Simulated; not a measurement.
# C_Ga in GaN (P6_3mc), charge 0

How does the lattice of GaN (P6_3mc) respond to C_Ga at charge 0, and which states lie at the filling edge? The model is a cell of 72 host atoms with 1 Ga taken out and 1 C put in.

Method: plane-wave PAW DFT, r2SCAN; relaxation and single points of a defect supercell.

## Step 1: Starting point

The cell holds 72 atoms: 35 Ga, 36 N and 1 C. Cell: a = 9.550 Å, b = 9.550 Å, c = 10.368 Å, α = 90.0°, β = 90.0°, γ = 120.0°. It derives from GaN (space group P6_3mc). Nearest the centre at fractional (0.444, 0.556, 0.500): C34 at 0.00 Å, N11 at 1.95 Å, N43 at 1.95 Å, N35 at 1.95 Å, N40 at 1.95 Å, Ga9 at 3.18 Å, Ga13 at 3.18 Å, Ga41 at 3.18 Å.

Structure file:

```xyz
72
Lattice="9.5498 0.0000 0.0000 -4.7749 8.2704 0.0000 0.0000 0.0000 10.3677" Properties=species:S:1:pos:R:3 pbc="T T T"
Ga    1.5916    0.9189    2.5873
Ga    0.0000    1.8379    5.1792
N     1.5916    0.9189    4.5405
N     0.0000    1.8379    1.9486
Ga    1.5916    0.9189    7.7711
Ga    0.0000    1.8379   10.3630
N     1.5916    0.9189    9.7243
N     0.0000    1.8379    7.1324
Ga    0.0000    3.6757    2.5873
Ga   -1.5916    4.5947    5.1792
N     0.0000    3.6757    4.5405
N    -1.5916    4.5947    1.9486
Ga    0.0000    3.6757    7.7711
Ga   -1.5916    4.5947   10.3630
N     0.0000    3.6757    9.7243
N    -1.5916    4.5947    7.1324
Ga   -1.5916    6.4325    2.5873
Ga   -3.1833    7.3515    5.1792
N    -1.5916    6.4325    4.5405
N    -3.1833    7.3515    1.9486
Ga   -1.5916    6.4325    7.7711
Ga   -3.1833    7.3515   10.3630
N    -1.5916    6.4325    9.7243
N    -3.1833    7.3515    7.1324
Ga    4.7749    0.9189    2.5873
Ga    3.1833    1.8379    5.1792
N     4.7749    0.9189    4.5405
N     3.1833    1.8379    1.9486
Ga    4.7749    0.9189    7.7711
Ga    3.1833    1.8379   10.3630
N     4.7749    0.9189    9.7243
N     3.1833    1.8379    7.1324
Ga    3.1833    3.6757    2.5873
C     1.5916    4.5947    5.1792
N     3.1833    3.6757    4.5405
N     1.5916    4.5947    1.9486
Ga    3.1833    3.6757    7.7711
Ga    1.5916    4.5947   10.3630
N     3.1833    3.6757    9.7243
N     1.5916    4.5947    7.1324
Ga    1.5916    6.4325    2.5873
Ga    0.0000    7.3515    5.1792
N     1.5916    6.4325    4.5405
N     0.0000    7.3515    1.9486
Ga    1.5916    6.4325    7.7711
Ga    0.0000    7.3515   10.3630
N     1.5916    6.4325    9.7243
N     0.0000    7.3515    7.1324
Ga    7.9582    0.9189    2.5873
Ga    6.3665    1.8379    5.1792
N     7.9582    0.9189    4.5405
N     6.3665    1.8379    1.9486
Ga    7.9582    0.9189    7.7711
Ga    6.3665    1.8379   10.3630
N     7.9582    0.9189    9.7243
N     6.3665    1.8379    7.1324
Ga    6.3665    3.6757    2.5873
Ga    4.7749    4.5947    5.1792
N     6.3665    3.6757    4.5405
N     4.7749    4.5947    1.9486
Ga    6.3665    3.6757    7.7711
Ga    4.7749    4.5947   10.3630
N     6.3665    3.6757    9.7243
N     4.7749    4.5947    7.1324
Ga    4.7749    6.4325    2.5873
Ga    3.1833    7.3515    5.1792
N     4.7749    6.4325    4.5405
N     3.1833    7.3515    1.9486
Ga    4.7749    6.4325    7.7711
Ga    3.1833    7.3515   10.3630
N     4.7749    6.4325    9.7243
N     3.1833    7.3515    7.1324
```

The host's dielectric constants go in as inputs: (5.83, 5.83, 6.02) for the electrons alone, (10.10, 10.10, 11.19) with the ions, computed on the host (DFPT, PBEsol, on the r2SCAN cell), and a cell off the functional's own equilibrium shifts the ionic part.

The cell's shortest repeat is 9.5 Å.

Spin is on, and the cell's moment is fixed at 1 μB.

## Step 2: Geometry, r2SCAN

Each atom starts 0.05 Å or so off its site in a random direction: a symmetric start keeps its symmetry, and would miss off-centre moves and Jahn–Teller distortions. Forces are taken at one point at (¼, ¼, ¼). The electron count is odd, so at least one spin is unpaired; this run locks the moment at 1 μB.

Contents of q0_M1.relax/input.yaml:

```yaml
crystal:
  lattice:
    - [9.54981763, 0.0, 0.0]
    - [-4.77490882, 8.27038467, 0.0]
    - [0.0, 0.0, 10.36766323]
  atoms:
    - { symbol: Ga, position: [0.22222222, 0.11111111, 0.24955312] }
    - { symbol: Ga, position: [0.11111111, 0.22222222, 0.49955312] }
    - { symbol: "N", position: [0.22222222, 0.11111111, 0.43794688] }
    - { symbol: "N", position: [0.11111111, 0.22222222, 0.18794688] }
    - { symbol: Ga, position: [0.22222222, 0.11111111, 0.74955312] }
    - { symbol: Ga, position: [0.11111111, 0.22222222, 0.99955312] }
    - { symbol: "N", position: [0.22222222, 0.11111111, 0.93794688] }
    - { symbol: "N", position: [0.11111111, 0.22222222, 0.68794688] }
    - { symbol: Ga, position: [0.22222222, 0.44444444, 0.24955312] }
    - { symbol: Ga, position: [0.11111111, 0.55555556, 0.49955312] }
    - { symbol: "N", position: [0.22222222, 0.44444444, 0.43794688] }
    - { symbol: "N", position: [0.11111111, 0.55555556, 0.18794688] }
    - { symbol: Ga, position: [0.22222222, 0.44444444, 0.74955312] }
    - { symbol: Ga, position: [0.11111111, 0.55555556, 0.99955312] }
    - { symbol: "N", position: [0.22222222, 0.44444444, 0.93794688] }
    - { symbol: "N", position: [0.11111111, 0.55555556, 0.68794688] }
    - { symbol: Ga, position: [0.22222222, 0.77777778, 0.24955312] }
    - { symbol: Ga, position: [0.11111111, 0.88888889, 0.49955312] }
    - { symbol: "N", position: [0.22222222, 0.77777778, 0.43794688] }
    - { symbol: "N", position: [0.11111111, 0.88888889, 0.18794688] }
    - { symbol: Ga, position: [0.22222222, 0.77777778, 0.74955312] }
    - { symbol: Ga, position: [0.11111111, 0.88888889, 0.99955312] }
    - { symbol: "N", position: [0.22222222, 0.77777778, 0.93794688] }
    - { symbol: "N", position: [0.11111111, 0.88888889, 0.68794688] }
    - { symbol: Ga, position: [0.55555556, 0.11111111, 0.24955312] }
    - { symbol: Ga, position: [0.44444444, 0.22222222, 0.49955312] }
    - { symbol: "N", position: [0.55555556, 0.11111111, 0.43794688] }
    - { symbol: "N", position: [0.44444444, 0.22222222, 0.18794688] }
    - { symbol: Ga, position: [0.55555556, 0.11111111, 0.74955312] }
    - { symbol: Ga, position: [0.44444444, 0.22222222, 0.99955312] }
    - { symbol: "N", position: [0.55555556, 0.11111111, 0.93794688] }
    - { symbol: "N", position: [0.44444444, 0.22222222, 0.68794688] }
    - { symbol: Ga, position: [0.55555556, 0.44444444, 0.24955312] }
    - { symbol: C, position: [0.44444444, 0.55555556, 0.49955312] }
    - { symbol: "N", position: [0.55555556, 0.44444444, 0.43794688] }
    - { symbol: "N", position: [0.44444444, 0.55555556, 0.18794688] }
    - { symbol: Ga, position: [0.55555556, 0.44444444, 0.74955312] }
    - { symbol: Ga, position: [0.44444444, 0.55555556, 0.99955312] }
    - { symbol: "N", position: [0.55555556, 0.44444444, 0.93794688] }
    - { symbol: "N", position: [0.44444444, 0.55555556, 0.68794688] }
    - { symbol: Ga, position: [0.55555556, 0.77777778, 0.24955312] }
    - { symbol: Ga, position: [0.44444444, 0.88888889, 0.49955312] }
    - { symbol: "N", position: [0.55555556, 0.77777778, 0.43794688] }
    - { symbol: "N", position: [0.44444444, 0.88888889, 0.18794688] }
    - { symbol: Ga, position: [0.55555556, 0.77777778, 0.74955312] }
    - { symbol: Ga, position: [0.44444444, 0.88888889, 0.99955312] }
    - { symbol: "N", position: [0.55555556, 0.77777778, 0.93794688] }
    - { symbol: "N", position: [0.44444444, 0.88888889, 0.68794688] }
    - { symbol: Ga, position: [0.88888889, 0.11111111, 0.24955312] }
    - { symbol: Ga, position: [0.77777778, 0.22222222, 0.49955312] }
    - { symbol: "N", position: [0.88888889, 0.11111111, 0.43794688] }
    - { symbol: "N", position: [0.77777778, 0.22222222, 0.18794688] }
    - { symbol: Ga, position: [0.88888889, 0.11111111, 0.74955312] }
    - { symbol: Ga, position: [0.77777778, 0.22222222, 0.99955312] }
    - { symbol: "N", position: [0.88888889, 0.11111111, 0.93794688] }
    - { symbol: "N", position: [0.77777778, 0.22222222, 0.68794688] }
    - { symbol: Ga, position: [0.88888889, 0.44444444, 0.24955312] }
    - { symbol: Ga, position: [0.77777778, 0.55555556, 0.49955312] }
    - { symbol: "N", position: [0.88888889, 0.44444444, 0.43794688] }
    - { symbol: "N", position: [0.77777778, 0.55555556, 0.18794688] }
    - { symbol: Ga, position: [0.88888889, 0.44444444, 0.74955312] }
    - { symbol: Ga, position: [0.77777778, 0.55555556, 0.99955312] }
    - { symbol: "N", position: [0.88888889, 0.44444444, 0.93794688] }
    - { symbol: "N", position: [0.77777778, 0.55555556, 0.68794688] }
    - { symbol: Ga, position: [0.88888889, 0.77777778, 0.24955312] }
    - { symbol: Ga, position: [0.77777778, 0.88888889, 0.49955312] }
    - { symbol: "N", position: [0.88888889, 0.77777778, 0.43794688] }
    - { symbol: "N", position: [0.77777778, 0.88888889, 0.18794688] }
    - { symbol: Ga, position: [0.88888889, 0.77777778, 0.74955312] }
    - { symbol: Ga, position: [0.77777778, 0.88888889, 0.99955312] }
    - { symbol: "N", position: [0.88888889, 0.77777778, 0.93794688] }
    - { symbol: "N", position: [0.77777778, 0.88888889, 0.68794688] }
  host:
    repeats: [3, 3, 2]
    atoms:
      - { symbol: Ga, position: [0.66666667, 0.33333333, 0.49910624] }
      - { symbol: Ga, position: [0.33333333, 0.66666667, 0.99910624] }
      - { symbol: "N", position: [0.66666667, 0.33333333, 0.87589376] }
      - { symbol: "N", position: [0.33333333, 0.66666667, 0.37589376] }
basis:
  ecutwfc: 500
  xc_grid: 2
hamiltonian:
  xc: r2scan
  pseudopotentials: { kind: paw, paw: { folder: soft_1 } }
kpoints:
  mp_grid: { grid: [1, 1, 1], shift: [0.25, 0.25, 0.25] }
magnetization:
  spin_polarized: true
  initial_magnetization: 1
  spin_locking: { lock_magnetization: hard }
scf:
  occupations: { method: fixed }
  max_iter: 100
output:
  forces: true
  charged_corrections:
    epsilon: [5.83, 5.83, 6.02]
    static_epsilon: [10.1, 10.1, 11.19]
    defect_position: [0.444444, 0.555556, 0.499553]
relax:
  f_tol: 0.02
  max_steps: 80
  random_displacement: { amplitude: 0.05, seed: 9695 }
checkpoint:
  write: "../q0_M1.relax.run"
  compress: false
  write_wavefunctions: true
  write_every: 100000
```

On the command line:

```console
dft run input.yaml --threads 8 --pin off --max-ram 15073MiB --backend cpu --events-out ev --progress --plain --runs-dir out
```

Numbers of over 12 decimals in the logs are rounded to 6 here.

The log of the run:

```text
[... repeated set-up lines and file paths are left out, and long positions are rounded to six places ...]
Warning: This run holds its total moment fixed (magnetization.spin_locking.lock_magnetization: hard) and mixes its density by anderson or broyden (scf.mixing.algorithm, typed or taken by auto). [...]
Engine: dft, aarch64-unknown-linux-gnu
Pseudopotentials: kind: paw
Pseudopotential: Ga, paw, valence charge 13, recommended cutoff 500 eV (meta_gga), soft_1/Ga.paw
Pseudopotential: N, paw, valence charge 5, recommended cutoff 500 eV (meta_gga), soft_1/N.paw
Pseudopotential: C, paw, valence charge 4, recommended cutoff 500 eV (meta_gga), soft_1/C.paw
Functional definition: r2SCAN
  parameter k0 = 0.174
  parameter k1 = 0.065
  parameter a1 = 4.9479
  exchange = r2scan_x(k0 = k0, k1 = k1, a1 = a1)
  correlation = r2scan_c
Crystal: 72 atoms, lattice volume = 818.845 Å³
Basis set: ecut = 500 eV, 20899 PW (Γ), exchange–correlation on 144×144×160 points (8 copies of the dense FFT grid, shifted against one another)
Bands: 392, of which v1, the nominal top of the filled ones, is band 320 counted from 1 (319 counted from 0)
Symmetry: 1 space group operations
k-points: 1
Non-local potential: Ga, projectors of the file, l = 0: 2, l = 1: 2, l = 2: 3, l = 3: 1
Non-local potential: N, projectors of the file, l = 0: 2, l = 1: 2, l = 2: 1
Non-local potential: C, projectors of the file, l = 0: 2, l = 1: 2, l = 2: 1
PAW form: soft (Blöchl's): semilocal exchange-correlation on the pseudo side does not see the compensation charge
PAW frozen core: Ga, regenerated for the run's functional (the file was generated under x = pbe(κ = 0.804, μ = 0.219515), c = pbe(β = 0.066725))
PAW frozen core: N, regenerated for the run's functional (the file was generated under x = pbe(κ = 0.804, μ = 0.219515), c = pbe(β = 0.066725))
PAW frozen core: C, regenerated for the run's functional (the file was generated under x = pbe(κ = 0.804, μ = 0.219515), c = pbe(β = 0.066725))
PAW one-centre angular grid: Ga, 590 points (default); XC on 160 Gauss nodes
PAW one-centre angular grid: N, 302 points (default); XC on 160 Gauss nodes
PAW one-centre angular grid: C, 302 points (default); XC on 219 of its mesh's 2255 points in the sphere
Initial density: superposition of atomic densities (chi_scale 0.1, normalization cell, long waves kept (reshape's long-wave potential 0.28 eV rms))
Starting moments: Σ|m| = 1 μB on 72 of 72 sites
Initial wavefunctions: pseudopotential atomic-orbital guess
Functional: x = r2scan, c = r2scan; τ floored in thin density (d = 2e-4 eV/Å³)
SCF iter   1: F=—  HF=-146821.601194 eV  |F-HF|=—  |Δ(HF+E_count)|=         —  Δρ=5.94e-2 (↑5.74e-2 ↓5.94e-2)  dr2=1.00e2  dr2_τ=2.57e0  dr2_m=3.14e-2  M=1.000 μB ∫|m|=1.021 μB  β_m=1.20  ethr=3.10e-3  ⟨swp⟩=4.0  Hψ=2050  notcnv=0  defer=136
preconditioner: auto → Resta (q_TF=auto, 2.618 Å⁻¹)  ε∞=4.4  [insulator: Δε(μ)=0.410 eV  Ē_g=17.830 eV  n_scr=236 (ndim 8)  ℏωp=32.8 eV  f_vac=0.000  ε∞_Penn≈4.4]
spin=Collinear: Resta preconditioning applied to the charge; magnetization (m = ρ↑ − ρ↓) channel mixes plain (no charge-response kernel on spin).
SCF iter   2: F=—  HF=-146805.628752 eV  |F-HF|=—  |Δ(HF+E_count)|=    1.60e1  Δρ=3.68e-2 (↑3.68e-2 ↓3.65e-2)  dr2=3.20e1  dr2_τ=1.47e-1  dr2_m=6.34e-2  M=1.000 μB ∫|m|=1.151 μB  β_m=1.20  ethr=3.10e-3  ⟨swp⟩=2.0  Hψ=1496  notcnv=0  defer=137  κ⁻¹=1.0e0(r=1)
SCF iter   3: F=—  HF=-146802.999531 eV  |F-HF|=—  |Δ(HF+E_count)|=    2.63e0  Δρ=1.84e-2 (↑1.78e-2 ↓1.84e-2)  dr2=5.97e0  dr2_τ=3.18e-2  dr2_m=3.08e-2  M=1.000 μB ∫|m|=1.297 μB  β_m=1.20  ethr=3.10e-3  ⟨swp⟩=2.5  Hψ=1084  notcnv=0  defer=137  κ⁻¹=7.8e-2(r=2)
SCF iter   4: F=—  HF=-146802.969521 eV  |F-HF|=—  |Δ(HF+E_count)|=   3.00e-2  Δρ=9.74e-3 (↑9.74e-3 ↓9.61e-3)  dr2=1.76e0  dr2_τ=1.60e-2  dr2_m=3.44e-3  M=1.000 μB ∫|m|=1.189 μB  β_m=1.20  ethr=9.34e-4  ⟨swp⟩=2.0  Hψ=969  notcnv=0  defer=140  κ⁻¹=1.4e-2(r=3)
SCF iter   5: F=—  HF=-146802.859783 eV  |F-HF|=—  |Δ(HF+E_count)|=   1.10e-1  Δρ=2.57e-3 (↑2.57e-3 ↓2.55e-3)  dr2=1.49e-1  dr2_τ=1.36e-3  dr2_m=2.37e-3  M=1.000 μB ∫|m|=1.176 μB  β_m=1.20  ethr=2.75e-4  ⟨swp⟩=2.5  Hψ=763  notcnv=0  defer=141  κ⁻¹=2.2e-3(r=4)
SCF iter   6: F=—  HF=-146802.899030 eV  |F-HF|=—  |Δ(HF+E_count)|=   3.92e-2  Δρ=1.87e-3 (↑1.82e-3 ↓1.87e-3)  dr2=5.60e-2  dr2_τ=3.96e-4  dr2_m=2.45e-4  M=1.000 μB ∫|m|=1.186 μB  β_m=1.20  ethr=2.33e-5  ⟨swp⟩=2.5  Hψ=1049  notcnv=0  defer=141  κ⁻¹=4.5e-4(r=5)
SCF iter   7: F=—  HF=-146802.931087 eV  |F-HF|=—  |Δ(HF+E_count)|=   3.21e-2  Δρ=1.04e-3 (↑1.04e-3 ↓1.01e-3)  dr2=1.51e-2  dr2_τ=8.69e-5  dr2_m=2.81e-4  M=1.000 μB ∫|m|=1.196 μB  β_m=1.20  ethr=8.77e-6  ⟨swp⟩=3.0  Hψ=1261  notcnv=0  defer=141  κ⁻¹=8.9e-5(r=6)
SCF iter   8: F=—  HF=-146802.937808 eV  |F-HF|=—  |Δ(HF+E_count)|=   6.72e-3  Δρ=3.71e-4 (↑3.67e-4 ↓3.71e-4)  dr2=2.63e-3  dr2_τ=1.83e-5  dr2_m=3.84e-5  M=1.000 μB ∫|m|=1.187 μB  β_m=1.20  ethr=2.37e-6  ⟨swp⟩=2.0  Hψ=1228  notcnv=0  defer=141  κ⁻¹=4.3e-5(r=7)
SCF iter   9: F=—  HF=-146802.938246 eV  |F-HF|=—  |Δ(HF+E_count)|=   4.38e-4  Δρ=1.25e-4 (↑1.25e-4 ↓1.21e-4)  dr2=2.55e-4  dr2_τ=2.56e-6  dr2_m=1.17e-5  M=1.000 μB ∫|m|=1.187 μB  β_m=1.20  ethr=4.12e-7  ⟨swp⟩=2.0  Hψ=1004  notcnv=0  defer=140  κ⁻¹=6.7e-6(r=8)
[...]
relax step   7: F+E_penalty+E_count = -146806.76221674 eV  Δ(F+E_penalty+E_count) = -1.442e-1 eV  max|allowed force component| = 7.008e-1 eV/Å  Δτ_max = 0.1706 Å  (8 SCF iters, dr2 threshold 1.00e-4 eV, accepted)
relax step   8: F+E_penalty+E_count = -146806.82350987 eV  Δ(F+E_penalty+E_count) = -6.129e-2 eV  max|allowed force component| = 9.240e-2 eV/Å  Δτ_max = 0.0472 Å  (7 SCF iters, dr2 threshold 8.98e-5 eV, accepted)
relax step   9: F+E_penalty+E_count = -146806.82421273 eV  Δ(F+E_penalty+E_count) = -7.029e-4 eV  max|allowed force component| = 1.285e-1 eV/Å  Δτ_max = 0.0365 Å  (8 SCF iters, dr2 threshold 5.34e-7 eV, accepted)
relax step  10: F+E_penalty+E_count = -146806.82721820 eV  Δ(F+E_penalty+E_count) = -3.005e-3 eV  max|allowed force component| = 3.479e-2 eV/Å  Δτ_max = 0.0232 Å  (8 SCF iters, dr2 threshold 1.03e-6 eV, accepted)
[...]
relax step  11: F+E_penalty+E_count = -146806.82762470 eV  Δ(F+E_penalty+E_count) = -4.065e-4 eV  max|allowed force component| = 3.093e-3 eV/Å  Δτ_max = 0.0023 Å  (7 SCF iters, accepted)
NSCF: frozen V_eff on 1 k-points
the band table was solved once a step of the walk had ended and its energy, with any forces and stress, was formed, with the checks that follow a solve (2981 applications of the Hamiltonian). They found nothing against the state; [...]
iter 1 solved again at ethr=2.70e-12 eV; its pass at ethr=3.10e-3 eV (dr2=1.73e-8 eV) is discarded
SCF iter   1: F=—  HF=-146806.827625 eV  |F-HF|=—  |Δ(HF+E_count)|=         —  Δρ=9.82e-7 (↑8.58e-7 ↓9.82e-7)  dr2=1.73e-8  dr2_τ=1.43e-10  dr2_m=8.91e-10  M=1.000 μB ∫|m|=1.201 μB  β_m=1.20  ethr=2.70e-12  ⟨swp⟩=2.0  Hψ=2712  notcnv=0
SCF iter   2: F=-146806.827625 eV  HF=-146806.827625 eV  |F-HF|=2.10e-8  |Δ(HF+E_count)|=   2.04e-8  Δρ=6.78e-7 (↑6.78e-7 ↓6.49e-7)  dr2=1.01e-8  dr2_τ=6.97e-11  dr2_m=4.93e-11  M=1.000 μB ∫|m|=1.201 μB  ethr=2.70e-12  ⟨swp⟩=3.0  Hψ=1588  notcnv=0
SCF 12 converged in 2 iterations: F = -146806.827625 eV  dr2 = 1.01e-8
NSCF: frozen V_eff on 1 k-points
the band table was solved once a step of the walk had ended and its energy, with any forces and stress, was formed, with the checks that follow a solve (2193 applications of the Hamiltonian). They found nothing against the state; [...]
SCF converged after 2 iterations
Stability not checked: this state was not tested for a lower state beside it, because the mixer in use, unlike msr1, does not test its closes by its own steps (another_mixer; see scf.mixing.algorithm and scf.lower_state_search)
Magnetization: 1.0000 μB (320.0000 up, 319.0000 down)
Absolute magnetization: 1.1997 μB (∫|ρ↑−ρ↓|, with the PAW one-centre terms)
Spin contamination: 0.0090 ħ² per cell (⟨S²⟩ above its minimum at these occupations)
Per-site moments (μB) at R_I (Å): [(-2.95856731067719e-6, 0.801720), (0.00241335, 0.796866), (0.00400728, 0.796866), [... 69 left out ...]
Free energy (F): -146806.827625 eV
Harris-Foulkes:  -146806.827625 eV  (|F-HF|=2.10e-8)
Internal energy: -146806.827625 eV  (E = F + TS)
E sigma→0 (E₀):  -146806.827625 eV
Fermi energy:    11.606642 (↑ 11.606642, ↓ 9.746813) eV
--- Per-component energies (eV) ---
  E_band       = -631.212336
  E_kinetic    = 8615.490796
  E_local      = -50384.040601  (includes V_loc(G=0)·N_el)
  E_nonlocal   = -1802.049298
  E_hartree    = 31775.086619
  E_xc         = -4153.691150
  E_vxc        = -5038.980588  (∫ρ·V_xc dr)
  E_paw        = -75176.981027  (= ΣΔE_a)
  E_vpaw       = -15847.093717  (= ΣTr[D̂ρ^β])
  E_aug_tail   = 0.000866  (compensation charges beyond the density's cutoff)
  E_vtau       = 275.287324  (kinetic-family band-sum trace: ∫τ·v_τ [+ j·A + Jᵃ·Aᵃ] dr)
  E_ewald      = -55656.697436
  E_core_change = -23.946394  (= ΣΔE_core)
  E_smearing   = -0.000000  (= −TS)
  E_closure    = 0.000000  (closes the sum)
  Σ components = -146806.827625   (vs F -146806.827625, Δ=0.00e0)
--- Forces (eV/Å), atoms counted from 1 ---
  atom   1  Ga     0.00034486     0.00096351    -0.00202227
  atom   2  Ga    -0.00083068    -0.00173638    -0.00189396
  [... 6 atoms left out ...]
  atom   9  Ga     0.00135140    -0.00009706    -0.00041739
  [... 1 atom left out ...]
  atom  11  N     -0.00072443    -0.00147074     0.00060427
  [... 1 atom left out ...]
  atom  13  Ga    -0.00032168    -0.00067489     0.00220540
  [... 19 atoms left out ...]
  atom  33  Ga     0.00007367    -0.00020481    -0.00036656
  atom  34  C     -0.00129354     0.00038608    -0.00041743
  atom  35  N     -0.00199401     0.00112681    -0.00031368
  [... 4 atoms left out ...]
  atom  40  N      0.00026812    -0.00088770     0.00110893
  atom  41  Ga     0.00042883    -0.00164061     0.00011940
  [... 1 atom left out ...]
  atom  43  N      0.00110873     0.00253015    -0.00069292
  [... 1 atom left out ...]
  atom  45  Ga     0.00018421     0.00076704     0.00308404
  [... 27 atoms left out ...]
  max |Σ_I F_I| component: 4.24e-3 eV/Å
--- Band table (eV) ---
  k-point 0 ↑: bands = ["-9.1744", "-7.2473", "-7.0639", "-7.0390", [... 384 left out ...] "18.4128", "18.5610", "18.5998", "18.7184"]
  k-point 0 ↓: bands = ["-8.8710", "-7.2424", "-7.0589", "-7.0341", [... 384 left out ...] "18.4268", "18.6402", "18.6657", "18.7783"]
--- Relaxed structure (11 steps of the walk, 11 accepted, 0 SCFs on fresh bases) ---
  F+E_penalty+E_count = -146806.82762470 eV   max|allowed force component| = 3.093e-3 eV/Å
  atoms:
    - { symbol: Ga, position: [0.225310, 0.111675, 0.248847] }
    - { symbol: Ga, position: [0.121686, 0.228275, 0.501740] }
    [... 6 atoms left out ...]
    - { symbol: Ga, position: [0.234288, 0.449660, 0.255823] }
    [... 1 atom left out ...]
    - { symbol: N, position: [0.258396, 0.474259, 0.453755] }
    [... 1 atom left out ...]
    - { symbol: Ga, position: [0.220140, 0.447399, 0.745300] }
    [... 19 atoms left out ...]
    - { symbol: Ga, position: [0.560403, 0.439649, 0.252475] }
    - { symbol: C, position: [0.418887, 0.581227, 0.515160] }
    - { symbol: N, position: [0.568600, 0.431373, 0.431723] }
    [... 4 atoms left out ...]
    - { symbol: N, position: [0.435581, 0.564452, 0.655931] }
    - { symbol: Ga, position: [0.550379, 0.765759, 0.255768] }
    [... 1 atom left out ...]
    - { symbol: N, position: [0.525879, 0.741669, 0.453697] }
    [... 1 atom left out ...]
    - { symbol: Ga, position: [0.552705, 0.779921, 0.745329] }
    [... 27 atoms left out ...]
```

It took 15 min on 8 threads of Arm Neoverse N1, shared host; peak memory 4.9 GiB; 1.6 h of CPU time.

(Continued in part 2 of 2.)

[Logs are printed without paths, hosts, clocks, repeated set-up lines and the standing remarks that a program may print on its own settings, such as how far it seeks lower states.]

[Hosts, paths, dates, database ids (printed as entryN), source tags and the programs' standing remarks are cut or masked in the printed files.]

[A defect's name tells the site on which it was built; relaxed atoms can leave that site.]

[For some hosts the program warned that the k-mesh of the response run may be too coarse for force constants and the static dielectric constant; such warnings are not shown here.]
